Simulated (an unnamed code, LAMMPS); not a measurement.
# Settings and their price: glassy 57SiO2-27Al2O3-16BaO (mol %) (149 atoms)

Density of this cell: 3.40 g/cm³. The cell holds 149 atoms: 25 Si, 24 Al, 7 Ba and 93 O. Its edges and angles: a = 12.287 Å, b = 12.287 Å, c = 12.287 Å, α = 90.0°, β = 90.0°, γ = 90.0°. 149 atoms (25 Si, 24 Al, 7 Ba, 93 O) placed at random at 3.4 g/cm³, melted at 4000 K for 10 ps at fixed volume with the Morse and Coulomb pair potential with partial charges (Pedone, Malavasi, Menziani, Cormack and Segre, J. Phys. Chem. B 110, 11780 (2006)). Quenched from 4000 K to 300 K at 25 K/ps and fixed volume, held 5 ps.

Geometry: as built.

Reference run: Kohn-Sham DFT, PBE, PAW (set soft_2), plane waves (unnamed code), cutoff 420 eV, Γ point, gaussian smearing of 0.05 eV.

| Quantity | Value |
| --- | --- |
| r.m.s. force component | 1.214 eV/Å |
| pressure | 7.189 GPa |
| gap (highest filled to lowest empty level) | 3.668 eV |
| SCF cycles | 9 |
| time | 32 s on 4 threads of Intel Xeon Platinum 8488C (Sapphire Rapids), shared host |

Q: Estimate how much each variant changes the results, and its time and memory.
- functional HSE06
- functional r2SCAN (500 eV)
- functional LDA
- functional PBEsol
- hamiltonian.dispersion = "d3bjatm", hamiltonian.xc = "r2scan", scf.occupations.method = "fermi_dirac" and scf.occupations.width = 0.15

Differences are against the plane-wave reference (Kohn-Sham DFT, PBE, PAW (set soft_2), plane waves), whose r.m.s. force component is 1.21 eV/Å. Times are for 4 threads of Intel Xeon Platinum 8488C (Sapphire Rapids), shared host. The reference's time includes grids, which some other runs skip.

```csv
run,"Δ force, r.m.s. (meV/Å)",share of r.m.s. force (%),Δ pressure (GPa),Δ gap (eV),cycles,time,host memory (GiB)
reference,-,-,-,-,9,32 s,3.0
functional HSE06,160,13.2,-5.01,1.66,29,9.3 min,6.3
functional r2SCAN (500 eV),132,10.9,-4.90,0.614,10,59 s,5.5
functional LDA,144,11.9,-8.13,-0.164,10,31 s,2.8
functional PBEsol,43.2,3.56,-3.49,-0.105,10,32 s,3.0
"hamiltonian.dispersion = "d3bjatm", hamiltonian.xc = "r2scan", scf.occupations.method = "fermi_dirac" and scf.occupations.width = 0.15",132,10.9,-5.72,0.614,10,63 s,5.5
```

Among the changes of functional, dispersion, potentials or spin set against this reference that can be judged, functional HSE06 moves the forces most, by 160 meV/Å r.m.s. (13 %). Left aside, for changing more than the model or being in doubt: hamiltonian.dispersion = "d3bjatm", hamiltonian.xc = "r2scan", scf.occupations.method = "fermi_dirac" and scf.occupations.width = 0.15 (132 meV/Å). The gap changes by +1.66 eV with HSE06 (besides, the exchange-correlation grid changes). 

[Logs are printed without paths, hosts, clocks, repeated set-up lines and the standing remarks that a program may print on its own settings, such as how far it seeks lower states.]

[Hosts, paths, dates, database ids (printed as entryN), source tags and the programs' standing remarks are cut or masked in the printed files.]
